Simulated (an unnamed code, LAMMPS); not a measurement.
## Li+ BF4- in ethyl methyl carbonate and dimethoxyethane at 350 K (190 atoms): a reference run and its variants

Density of this cell: 0.997 g/cm³. The cell holds 190 atoms: 48 C, 32 O, 104 H, 1 B, 4 F and 1 Li. Its edges and angles: a = 12.894 Å, b = 12.894 Å, c = 12.894 Å, α = 90.0°, β = 90.0°, γ = 90.0°. 8 ethyl methyl carbonate, 4 dimethoxyethane, 1 Li+, 1 BF4- placed at random, at 0.997 g/cm³; overlaps pushed apart, then 10 ps at 550 K with stiff harmonic cages for PF6 and BF4 with UFF radii; Joung-Cheatham ions (J. Phys. Chem. B 112, 9020 (2008)); MMFF94 bonds, angles, torsions, charges and radii (Halgren, J. Comput. Chem. 17, 490 (1996)) in harmonic and 12-6 forms; charges of ions scaled by 0.8. Snapshot after 30 ps at 350 K and fixed volume.

Geometry: as built.

Reference run: Kohn-Sham DFT, PBE+D4, PAW (set soft_2), plane waves (unnamed code), cutoff 420 eV, Γ point, fixed occupations.

* r.m.s. force component: 1.006 eV/Å
* pressure: 1.584 GPa
* gap (highest filled to lowest empty level): 4.523 eV
* SCF cycles: 10
* time: 13 s on 8 threads of Intel Xeon Platinum 8488C (Sapphire Rapids), shared host

Variants, in no order:
A. r2SCAN+rVV10 (500 eV)
B. cutoff 350 eV
C. functional HSE06+D4

**Question.** Rank the variants by how far their forces lie from the reference's, least first.

B, A, C.

| variant | Δ force, r.m.s. (meV/Å) | share of r.m.s. force (%) |
| --- | --- | --- |
| B. cutoff 350 eV | 25.1 | 2.49 |
| A. r2SCAN+rVV10 (500 eV) | 161 | 16.0 |
| C. functional HSE06+D4 | 276 | 27.4 |

[Hosts, paths, dates, database ids (printed as entryN), source tags and the programs' standing remarks are cut or masked in the printed files.]

[The MMFF94 radii named for the starting cell were scaled by 0.96; in molecules described by MMFF94, hydrogen bound to N, O or S took a small fixed 12-6 site in their place.]
